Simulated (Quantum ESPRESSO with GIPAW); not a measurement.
# MgF2 (Sellaite): how strain moves the 25Mg line

GIPAW runs (PBEsol, plane-wave PAW from pslibrary 1.0.0 recipes, cutoffs 65 and 390 Ry, one 4×4×6 mesh for all shielding runs; Quantum ESPRESSO with GIPAW, a patched development version; no spin-orbit coupling, no macroscopic shape term) on MgF2 (Sellaite), space group P4_2/mnm before straining. The cell below is strained in the basal plane, with the c axis held, and the atoms are relaxed in pw.x at each strain, zero included.

```
Mg F
1.0
     4.62500    0.00000    0.00000
     0.00000    4.62500    0.00000
     0.00000    0.00000    3.05200
Mg F
2 4
Cartesian
  2.3125 2.3125 1.5260
  0.0000 0.0000 0.0000
  3.7139 0.9111 1.5260
  3.2236 3.2236 0.0000
  0.9111 3.7139 1.5260
  1.4014 1.4014 0.0000
```

The cell is an entry of the Crystallography Open Database.

The bonds are those of Mg (atom 1; MgF6). One row is withheld.

```
strain (%)  mean bond (Å)  σ_iso Mg (ppm)  σ_iso F (ppm)  span Mg (ppm)
        -2         1.9679          553.22         344.60           14.9
      -1.5         1.9739               ?              ?              ?
        -1         1.9800          555.65         346.49           14.7
         0         1.9921          558.00         348.30           14.5
      +0.5         1.9982          559.16         349.17           14.3
        +1         2.0042          560.28         350.02           14.2
        +2         2.0161          562.41         351.64           14.2
```

**Task.** Fit σ_iso of Mg against strain, judge whether a straight line is enough, and predict the withheld row at -1.5 %.

1. With n = 6: Σx = 0.500, Σy = 3348.72, Σx² = 10.2500, Σxy = 302.590.

2. Slope b = (nΣxy − ΣxΣy)/(nΣx² − (Σx)²) = 2.30 ppm per %, intercept a = (Σy − bΣx)/n = 557.93 ppm.

3. Residuals (run less line), in the order of the table: -0.10, +0.03, +0.07, +0.08, +0.05, -0.13 ppm. They bend in one sense; the largest is 1.4 % of the range of σ, so a line serves for most purposes and a parabola takes up the rest: σ = 558.01 + 2.301 x − 0.049 x², with residuals of 0.02 ppm or less.

4. At -1.5 % (inside the fitted range) the line gives 554.47 ppm and the parabola 554.45 ppm.

5. The run gives:

```
strain (%)  mean bond (Å)  σ_iso Mg (ppm)  σ_iso F (ppm)  span Mg (ppm)
      -1.5         1.9739          554.44         345.56           14.8
```

Prediction less run: the line misses by +0.03 ppm, the parabola by +0.01 ppm. By the parabola, a strain of +1 % changes σ of Mg by +2.25 ppm and one of −1 % by -2.35 ppm; the mean slope is +2.30 ppm per %, or 1.9 ppm for 0.01 Å of mean bond length. The shift moves the opposite way, scaled by the slope of a reference line. Over the table σ of F goes from 344.60 to 351.64 ppm. Zero strain is the database's lattice with relaxed atoms, not this functional's rest cell, and neither cutoff nor mesh was tested for the slopes. The omitted shape term, common to all sites, changes with strain too. This build of gipaw.x prints that it is not audited and that its numbers are no references by themselves. The relaxations ran on cheaper settings and stop at small residual forces, which adds noise that small residuals can't be told from. 25Mg is quadrupolar, so a real line also moves with the field gradient, which is not computed here.

Measured cost of this study's runs, whether or not they are used above (PBEsol, MgF2, 6 atoms, k-mesh 4×4×6, cutoff 65 Ry), all on 4 MPI ranks of Arm Neoverse V2, shared host:

| program | run | runs | wall time |
| --- | --- | --- | --- |
| Quantum ESPRESSO's pw.x | SCF | 7 | 10 to 11 s each |
| Quantum ESPRESSO's gipaw.x | NMR shieldings | 7 | 3.4 to 3.6 min each |

Each time is that of one step. Some steps read the files of earlier runs, which need not all be listed here.

[Banner, clock, file and message-heading lines were taken out of the pw.x and gipaw.x logs.]

[Logs are printed without paths, hosts, clocks, repeated set-up lines and the standing remarks that a program may print on its own settings, such as how far it seeks lower states.]

[Hosts, paths, dates, database ids (printed as entryN), source tags and the programs' standing remarks are cut or masked in the printed files.]

[This study's Quantum ESPRESSO runs used a patched development version (8.0dev).]
